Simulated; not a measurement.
**V_O in SnO2 (P4_2/mnm), charge 0**

One charge state (0) of a vacancy in SnO2 (P4_2/mnm), run in a cell of 24 host atoms with 1 O taken out.

Calculated with an electronic-structure code; plane-wave PAW DFT, PBEsol; relaxation and single points of a defect supercell.

### 1. The structure

The cell holds 23 atoms: 8 Sn and 15 O. Cell: a = 6.743 Å, b = 6.743 Å, c = 6.424 Å, α = 90.0°, β = 90.0°, γ = 90.0°. It derives from SnO2 (space group P4_2/mnm). Nearest the centre at fractional (0.194, 0.500, 0.500): Sn16 at 2.07 Å, Sn13 at 2.07 Å, Sn1 at 2.07 Å, O22 at 2.61 Å, O8 at 2.92 Å, O20 at 2.92 Å, O18 at 2.92 Å, O6 at 2.92 Å.

As a file:

```xyz
23
Lattice="4.7678 4.7678 0.0000 -4.7678 4.7678 0.0000 0.0000 0.0000 6.4238" Properties=species:S:1:pos:R:3 pbc="T T T"
Sn   -2.3839    2.3839    1.6060
Sn    2.3839    2.3839    1.6060
Sn    0.0000    0.0000    0.0000
Sn    0.0000    4.7678    0.0000
O    -3.8442    3.8442    1.6060
O     0.9237    3.8442    1.6060
O    -0.9237    0.9237    1.6060
O    -0.9237    5.6915    1.6060
O     1.4602    1.4602    0.0000
O     1.4602    6.2281    0.0000
O    -1.4602    3.3076    0.0000
O     3.3076    3.3076    0.0000
Sn   -2.3839    2.3839    4.8179
Sn    2.3839    2.3839    4.8179
Sn    0.0000    0.0000    3.2119
Sn    0.0000    4.7678    3.2119
O    -3.8442    3.8442    4.8179
O     0.9237    3.8442    4.8179
O    -0.9237    0.9237    4.8179
O    -0.9237    5.6915    4.8179
O     1.4602    1.4602    3.2119
O     1.4602    6.2281    3.2119
O     3.3076    3.3076    3.2119
```

The host's dielectric constants go in as inputs: (4.60, 4.60, 4.91) for the electrons alone, (13.48, 13.48, 10.42) with the ions, from a response run on this crystal (DFPT, PBEsol) at that run's own cell.

The cell's shortest repeat is 6.4 Å.

### 2. Relaxation, PBEsol

Each atom starts 0.03 Å or so off its site in a random direction: a symmetric start keeps its symmetry, and would miss off-centre moves and Jahn–Teller distortions. Forces are taken at one point at (¼, ¼, ¼).

Contents of q0.relax/input.yaml:

```yaml
crystal:
  lattice:
    - [4.76781196, 4.76781196, 0.0]
    - [-4.76781196, 4.76781196, 0.0]
    - [0.0, 0.0, 3.21190258]
  atoms:
    - { symbol: Sn, position: [0.0, 0.5, 0.5] }
    - { symbol: Sn, position: [0.5, 0.0, 0.5] }
    - { symbol: Sn, position: [0.0, 0.0, 0.0] }
    - { symbol: Sn, position: [0.5, 0.5, 0.0] }
    - { symbol: O, position: [0.0, 0.80627215, 0.5] }
    - { symbol: O, position: [0.5, 0.30627215, 0.5] }
    - { symbol: O, position: [0.0, 0.19372785, 0.5] }
    - { symbol: O, position: [0.5, 0.69372785, 0.5] }
    - { symbol: O, position: [0.30627215, 0.0, 0.0] }
    - { symbol: O, position: [0.80627215, 0.5, 0.0] }
    - { symbol: O, position: [0.19372785, 0.5, 0.0] }
    - { symbol: O, position: [0.69372785, 0.0, 0.0] }
  supercell: [1, 1, 2]
  defects: [{ vacancy: 22 }]
basis:
  ecutwfc: 420
  xc_grid: 2
hamiltonian:
  xc: pbesol
  pseudopotentials: { kind: paw, paw: { folder: soft_1 }, xc_functional: pbe }
kpoints:
  mp_grid: { grid: [1, 1, 1], shift: [0.25, 0.25, 0.25] }
scf:
  occupations: { method: fixed }
  max_iter: 60
output:
  forces: true
  charged_corrections: { epsilon: [4.6, 4.6, 4.91], static_epsilon: [13.48, 13.48, 10.42] }
relax:
  f_tol: 0.02
  max_steps: 80
  random_displacement: { amplitude: 0.03, seed: 6158 }
checkpoint:
  write: "../q0.relax.run"
  compress: false
  write_wavefunctions: true
  write_every: 100000
```

The run is started by

```sh
> dft run input.yaml --threads 4 --pin off --max-ram 15073MiB --backend cpu --events-out ev --progress --plain --runs-dir out
```

Numbers of over 12 decimals in the logs are rounded to 6 here.

Log:

```text
[... repeated set-up lines and file paths are left out, and long positions are rounded to six places ...]
Engine: dft, aarch64-unknown-linux-gnu
Pseudopotentials: kind: paw
Pseudopotential: Sn, paw, valence charge 14, recommended cutoff 420 eV (normal), soft_1/Sn.paw
Pseudopotential: O, paw, valence charge 6, recommended cutoff 420 eV (normal), soft_1/O.paw
Functional definition: PBEsol
  exchange = pbesol_x
  correlation = pbesol_c
Crystal: 23 atoms, lattice volume = 292.052 Å³
Basis set: ecut = 420 eV, 5725 PW (Γ), exchange–correlation on 96×96×90 points (8 copies of the dense FFT grid, shifted against one another)
Bands: 124, of which v1, the nominal top of the filled ones, is band 101 counted from 1 (100 counted from 0)
Symmetry: 1 space group operations
k-points: 1
Non-local potential: Sn, projectors of the file, l = 0: 2, l = 1: 2, l = 2: 2, l = 3: 1
Non-local potential: O, projectors of the file, l = 0: 2, l = 1: 2, l = 2: 1
PAW form: soft (Blöchl's): semilocal exchange-correlation on the pseudo side does not see the compensation charge
PAW frozen core: Sn, regenerated for the run's functional, and the local potential with it (the file was generated under x = pbe(κ = 0.804, μ = 0.219515), c = pbe(β = 0.066725))
PAW frozen core: O, regenerated for the run's functional, and the local potential with it (the file was generated under x = pbe(κ = 0.804, μ = 0.219515), c = pbe(β = 0.066725))
PAW one-centre angular grid: Sn, 590 points (default); XC on 64 Gauss nodes
PAW one-centre angular grid: O, 110 points (default); XC on 64 Gauss nodes
Initial density: superposition of atomic densities (chi_scale 0.1, normalization cell, long waves kept (reshape's long-wave potential 0.18 eV rms))
Initial wavefunctions: pseudopotential atomic-orbital guess
Functional: x = pbesol(κ = 0.804, μ = 0.123457), c = pbesol(β = 0.046)
SCF iter   1: F=—  HF=-56012.373225 eV  |F-HF|=—  |Δ(HF+E_count)|=         —  Δρ=6.45e-2  dr2=9.06e0  ethr=3.10e-3  ⟨swp⟩=4.0  Hψ=402  notcnv=0  defer=21
preconditioner: auto → Resta (q_TF=auto, 2.566 Å⁻¹)  ε∞=3.5  [insulator: Δε(μ)=1.854 eV  Ē_g=19.599 eV  n_scr=80 (ndim 8)  ℏωp=30.9 eV  f_vac=0.001  ε∞_Penn≈3.5]
SCF iter   2: F=—  HF=-56010.641751 eV  |F-HF|=—  |Δ(HF+E_count)|=    1.73e0  Δρ=3.30e-2  dr2=1.75e0  ethr=3.10e-3  ⟨swp⟩=3.0  Hψ=239  notcnv=0  defer=20
SCF iter   3: F=—  HF=-56010.403387 eV  |F-HF|=—  |Δ(HF+E_count)|=   2.38e-1  Δρ=9.84e-3  dr2=2.82e-1  ethr=8.64e-4  ⟨swp⟩=3.0  Hψ=210  notcnv=0  defer=21
SCF iter   4: F=—  HF=-56010.370994 eV  |F-HF|=—  |Δ(HF+E_count)|=   3.24e-2  Δρ=2.47e-3  dr2=1.34e-2  ethr=1.39e-4  ⟨swp⟩=2.0  Hψ=164  notcnv=0  defer=21
SCF iter   5: F=—  HF=-56010.376854 eV  |F-HF|=—  |Δ(HF+E_count)|=   5.86e-3  Δρ=1.39e-3  dr2=4.64e-3  ethr=6.66e-6  ⟨swp⟩=2.0  Hψ=163  notcnv=0  defer=21
SCF iter   6: F=—  HF=-56010.376730 eV  |F-HF|=—  |Δ(HF+E_count)|=   1.24e-4  Δρ=5.21e-4  dr2=6.62e-4  ethr=2.30e-6  ⟨swp⟩=2.0  Hψ=165  notcnv=0  defer=21
SCF iter   7: F=—  HF=-56010.376955 eV  |F-HF|=—  |Δ(HF+E_count)|=   2.24e-4  Δρ=1.48e-4  dr2=5.96e-5  ethr=3.27e-7  ⟨swp⟩=2.0  Hψ=147  notcnv=0  defer=21
SCF iter   8: F=—  HF=-56010.376974 eV  |F-HF|=—  |Δ(HF+E_count)|=   1.92e-5  Δρ=9.18e-5  dr2=2.05e-5  ethr=4.95e-9  ⟨swp⟩=5.0  Hψ=431  notcnv=0
SCF iter   9: F=-56010.376972 eV  HF=-56010.376972 eV  |F-HF|=4.65e-7  |Δ(HF+E_count)|=   1.82e-6  Δρ=1.56e-5  dr2=6.98e-7  ethr=4.95e-9  ⟨swp⟩=5.0  Hψ=378  notcnv=0
SCF 1 converged in 9 iterations: F = -56010.376972 eV  dr2 = 6.98e-7
  greatest PAW one-centre occupation: 0.997 electrons in one spin orbital (limit 2), on the Sn atom at site 3 (counted from 0), in its partial waves of l = 2
relax step   1: F+E_penalty+E_count = -56010.37697240 eV  Δ(F+E_penalty+E_count) = +0.000e0 eV  max|allowed force component| = 1.023e0 eV/Å  Δτ_max = 0.0000 Å  (9 SCF iters, dr2 threshold 1.00e-5 eV, accepted)
[... the SCF cycles and remarks between the steps are left out from here to the last step ...]
relax step   2: F+E_penalty+E_count = -56010.56647499 eV  Δ(F+E_penalty+E_count) = -1.895e-1 eV  max|allowed force component| = 3.670e-1 eV/Å  Δτ_max = 0.0689 Å  (6 SCF iters, dr2 threshold 6.54e-5 eV, accepted)
relax step   3: F+E_penalty+E_count = -56010.59146291 eV  Δ(F+E_penalty+E_count) = -2.499e-2 eV  max|allowed force component| = 1.297e-1 eV/Å  Δτ_max = 0.0357 Å  (6 SCF iters, dr2 threshold 8.42e-6 eV, accepted)
relax step   4: F+E_penalty+E_count = -56010.59296801 eV  Δ(F+E_penalty+E_count) = -1.505e-3 eV  max|allowed force component| = 3.876e-2 eV/Å  Δτ_max = 0.0351 Å  (6 SCF iters, dr2 threshold 2.10e-6 eV, accepted)
relax step   5: F+E_penalty+E_count = -56010.59019347 eV  Δ(F+E_penalty+E_count) = +2.775e-3 eV  max|allowed force component| = 8.232e-2 eV/Å  Δτ_max = 0.0430 Å  (8 SCF iters, rejected (line search))
SCF iter   1: F=—  HF=-56010.595874 eV  |F-HF|=—  |Δ(HF+E_count)|=         —  Δρ=2.21e-3  dr2=4.77e-3  ethr=2.50e-5  ⟨swp⟩=5.0  Hψ=243  notcnv=0  defer=21
SCF iter   2: F=—  HF=-56010.595202 eV  |F-HF|=—  |Δ(HF+E_count)|=   6.72e-4  Δρ=1.10e-3  dr2=1.25e-3  ethr=2.36e-6  ⟨swp⟩=2.0  Hψ=202  notcnv=0  defer=21
SCF iter   3: F=—  HF=-56010.595079 eV  |F-HF|=—  |Δ(HF+E_count)|=   1.23e-4  Δρ=3.12e-4  dr2=2.32e-4  ethr=6.18e-7  ⟨swp⟩=2.0  Hψ=203  notcnv=0  defer=21
SCF iter   4: F=—  HF=-56010.595068 eV  |F-HF|=—  |Δ(HF+E_count)|=   1.14e-5  Δρ=1.24e-4  dr2=4.13e-5  ethr=1.15e-7  ⟨swp⟩=2.0  Hψ=166  notcnv=0  defer=17
SCF iter   5: F=—  HF=-56010.594923 eV  |F-HF|=—  |Δ(HF+E_count)|=   1.45e-4  Δρ=3.53e-5  dr2=3.95e-6  ethr=2.04e-8  ⟨swp⟩=2.0  Hψ=146  notcnv=0  defer=17
SCF iter   6: F=—  HF=-56010.594923 eV  |F-HF|=—  |Δ(HF+E_count)|=   1.28e-7  Δρ=1.88e-5  dr2=9.32e-7  ethr=1.95e-9  ⟨swp⟩=2.0  Hψ=156  notcnv=0  defer=17
SCF iter   7: F=—  HF=-56010.594923 eV  |F-HF|=—  |Δ(HF+E_count)|=   2.00e-8  Δρ=6.43e-6  dr2=1.01e-7  ethr=4.95e-11  ⟨swp⟩=4.0  Hψ=503  notcnv=0
SCF iter   8: F=-56010.594923 eV  HF=-56010.594923 eV  |F-HF|=7.53e-9  |Δ(HF+E_count)|=   3.09e-8  Δρ=2.90e-6  dr2=2.03e-8  ethr=4.95e-11  ⟨swp⟩=4.0  Hψ=376  notcnv=0
SCF 6 converged in 8 iterations: F = -56010.594923 eV  dr2 = 2.03e-8
relax step   6: F+E_penalty+E_count = -56010.59492333 eV  Δ(F+E_penalty+E_count) = -1.955e-3 eV  max|allowed force component| = 1.036e-2 eV/Å  Δτ_max = 0.0208 Å  (8 SCF iters, accepted)
NSCF: frozen V_eff on 1 k-points
the band table was solved once a step of the walk had ended and its energy, with any forces and stress, was formed, with the checks that follow a solve (644 applications of the Hamiltonian). They found nothing against the state; [...]
SCF converged after 8 iterations
Free energy (F): -56010.594923 eV
Harris-Foulkes:  -56010.594923 eV  (|F-HF|=7.53e-9)
Internal energy: -56010.594923 eV  (E = F + TS)
E sigma→0 (E₀):  -56010.594923 eV
Fermi energy:    9.847525 eV
--- Per-component energies (eV) ---
  E_band       = -587.168091
  E_kinetic    = 3889.170233
  E_local      = -12861.210118  (includes V_loc(G=0)·N_el)
  E_nonlocal   = 1970.417234
  E_hartree    = 5846.990204
  E_xc         = -2050.431461
  E_vxc        = -1997.170609  (∫ρ·V_xc dr)
  E_paw        = -36755.521526  (= ΣΔE_a)
  E_vpaw       = -3282.374715  (= ΣTr[D̂ρ^β])
  E_aug_tail   = 0.014695  (compensation charges beyond the density's cutoff)
  E_ewald      = -16052.832220
  E_core_change = 2.808035  (= ΣΔE_core)
  E_smearing   = -0.000000  (= −TS)
  E_closure    = 0.000000  (closes the sum)
  Σ components = -56010.594923   (vs F -56010.594923, Δ=0.00e0)
--- Forces (eV/Å), atoms counted from 1 ---
  atom   1  Sn     0.01025652     0.00648252     0.00027679
  atom   2  Sn    -0.00471941     0.00125095    -0.00303016
  atom   3  Sn     0.00824289    -0.00379620     0.00361217
  atom   4  Sn    -0.00041498    -0.00240427    -0.00560129
  atom   5  O     -0.00179790    -0.00415406    -0.00248359
  atom   6  O     -0.00091506     0.00114943     0.00447747
  atom   7  O     -0.00595590    -0.00367324     0.00171796
  atom   8  O      0.00873471    -0.00283308    -0.00127826
  atom   9  O     -0.00341437     0.00146469    -0.00102804
  atom  10  O     -0.00467352    -0.00216623     0.00118545
  atom  11  O     -0.00096718    -0.00401010    -0.00007320
  atom  12  O      0.00374737    -0.00094991     0.00422824
  atom  13  Sn    -0.00083609     0.00771765     0.00726647
  atom  14  Sn    -0.00016688    -0.00977928     0.00119334
  atom  15  Sn    -0.00212462     0.00857712     0.00149413
  atom  16  Sn    -0.00410259     0.01036130     0.00520150
  atom  17  O     -0.00079790    -0.00015158    -0.00094228
  atom  18  O      0.00306128    -0.00453781    -0.00540489
  atom  19  O      0.00454096    -0.00018669    -0.00784599
  atom  20  O     -0.00046613     0.00028483    -0.00004214
  atom  21  O      0.00085750     0.00742267     0.00321034
  atom  22  O     -0.01018983    -0.00602619    -0.00310995
  atom  23  O      0.00209863    -0.00004306    -0.00301211
  max |Σ_I F_I| component: 1.19e-5 eV/Å
--- Band table (eV) ---
  k-point 0: bands = ["-11.9398", "-11.9330", "-11.8848", "-11.8664", [... 116 left out ...] "18.7115", "18.9860", "19.0989", "19.1720"]
--- Relaxed structure (6 steps of the walk, 5 accepted, 0 SCFs on fresh bases) ---
  F+E_penalty+E_count = -56010.59492333 eV   max|allowed force component| = 1.036e-2 eV/Å
  atoms:
    - { symbol: Sn, position: [0.006491, 0.500118, 0.255368] }
    - { symbol: Sn, position: [0.497954, 0.001375, 0.250041] }
    - { symbol: Sn, position: [0.000162, 0.001008, -0.000156] }
    - { symbol: Sn, position: [0.503315, 0.501103, 2.4861834833556253e-5] }
    - { symbol: O, position: [0.003388, 0.807347, 0.251672] }
    - { symbol: O, position: [0.491420, 0.307076, 0.250190] }
    - { symbol: O, position: [0.001443, 0.193143, 0.250767] }
    - { symbol: O, position: [0.490771, 0.695722, 0.249552] }
    - { symbol: O, position: [0.305801, 0.001165, -0.000555] }
    - { symbol: O, position: [0.810524, 0.501723, 0.002786] }
    - { symbol: O, position: [0.196488, 0.500066, -0.000240] }
    - { symbol: O, position: [0.693324, 0.003985, 0.000872] }
    - { symbol: Sn, position: [0.002240, 0.501389, 0.747836] }
    - { symbol: Sn, position: [0.499281, 0.001212, 0.750208] }
    - { symbol: Sn, position: [-0.001986, 0.000887, 0.499837] }
    - { symbol: Sn, position: [0.493452, 0.501600, 0.499973] }
    - { symbol: O, position: [0.001201, 0.807983, 0.748665] }
    - { symbol: O, position: [0.495781, 0.307115, 0.749737] }
    - { symbol: O, position: [0.001015, 0.194478, 0.748455] }
    - { symbol: O, position: [0.499600, 0.695511, 0.750900] }
    - { symbol: O, position: [0.305173, 0.002378, 0.500619] }
    - { symbol: O, position: [0.800814, 0.502274, 0.500744] }
    - { symbol: O, position: [0.692100, 0.000788, 0.499446] }
```

Elapsed: 9.9 s, on 4 threads of Arm Neoverse V1, shared host; peak memory 0.52 GiB.

Relaxation path:

| step | energy less that of the first step (eV) | largest force component (eV/Å) |
| --- | --- | --- |
| 1 | 0.0000 | 1.0228 |
| 2 | -0.1895 | 0.3670 |
| 3 | -0.2145 | 0.1297 |
| 4 | -0.2160 | 0.0388 |
| 5 | -0.2132 | 0.0823 |
| 6 | -0.2180 | 0.0104 |

Relaxation step 5 was tried and not accepted.

The atoms that moved most (Å, from the sites as typed, ahead of the random displacement, the mean shift of all atoms taken out):

| atom | dx | dy | dz | length |
| --- | --- | --- | --- | --- |
| Sn1 | 0.040 | 0.029 | 0.033 | 0.059 |
| O8 | -0.044 | -0.037 | -0.005 | 0.058 |
| O6 | -0.035 | -0.040 | -0.001 | 0.053 |
| Sn16 | -0.029 | -0.026 | -0.002 | 0.039 |
| O10 | 0.022 | 0.026 | 0.016 | 0.037 |
| O22 | -0.027 | -0.018 | 0.003 | 0.033 |
| O5 | 0.021 | 0.019 | 0.009 | 0.029 |
| Sn4 | 0.020 | 0.018 | -0.002 | 0.027 |

The relaxed structure:

```xyz
23
Lattice="4.7678 4.7678 0.0000 -4.7678 4.7678 0.0000 0.0000 0.0000 6.4238" Properties=species:S:1:pos:R:3 pbc="T T T"
Sn   -2.3535    2.4154    1.6404
Sn    2.3676    2.3807    1.6062
Sn   -0.0040    0.0056   -0.0010
Sn    0.0105    4.7889    0.0002
O    -3.8331    3.8654    1.6167
O     0.8789    3.8071    1.6072
O    -0.9140    0.9278    1.6109
O    -0.9772    5.6570    1.6031
O     1.4524    1.4636   -0.0036
O     1.4723    6.2565    0.0179
O    -1.4474    3.3210   -0.0015
O     3.2866    3.3246    0.0056
Sn   -2.3798    2.4012    4.8040
Sn    2.3747    2.3863    4.8192
Sn   -0.0137   -0.0052    3.2109
Sn   -0.0388    4.7442    3.2117
O    -3.8466    3.8580    4.8093
O     0.8995    3.8281    4.8162
O    -0.9224    0.9321    4.8079
O    -0.9341    5.6981    4.8236
O     1.4437    1.4663    3.2159
O     1.4234    6.2129    3.2167
O     3.2960    3.3036    3.2083
```

The largest force component ends at 0.0104 eV/Å, within the tolerance of 0.02 eV/Å. The energy fell by 0.22 eV, counted from the randomly displaced start.

Neighbours of the ideal centre at the end:

| atom | distance (Å) |
| --- | --- |
| Sn1 | 2.016 |
| Sn16 | 2.021 |
| Sn13 | 2.050 |
| O22 | 2.649 |
| O6 | 2.880 |
| O8 | 2.888 |
| O18 | 2.901 |
| O19 | 2.912 |
| O5 | 2.913 |
| O7 | 2.920 |
| O17 | 2.924 |
| O20 | 2.931 |

(Continued in part 2 of 2.)

[Logs are printed without paths, hosts, clocks, repeated set-up lines and the standing remarks that a program may print on its own settings, such as how far it seeks lower states.]

[Hosts, paths, dates, database ids (printed as entryN), source tags and the programs' standing remarks are cut or masked in the printed files.]

[A defect's name tells the site on which it was built; relaxed atoms can leave that site.]

[For some hosts the program warned that the k-mesh of the response run may be too coarse for force constants and the static dielectric constant; such warnings are not shown here.]
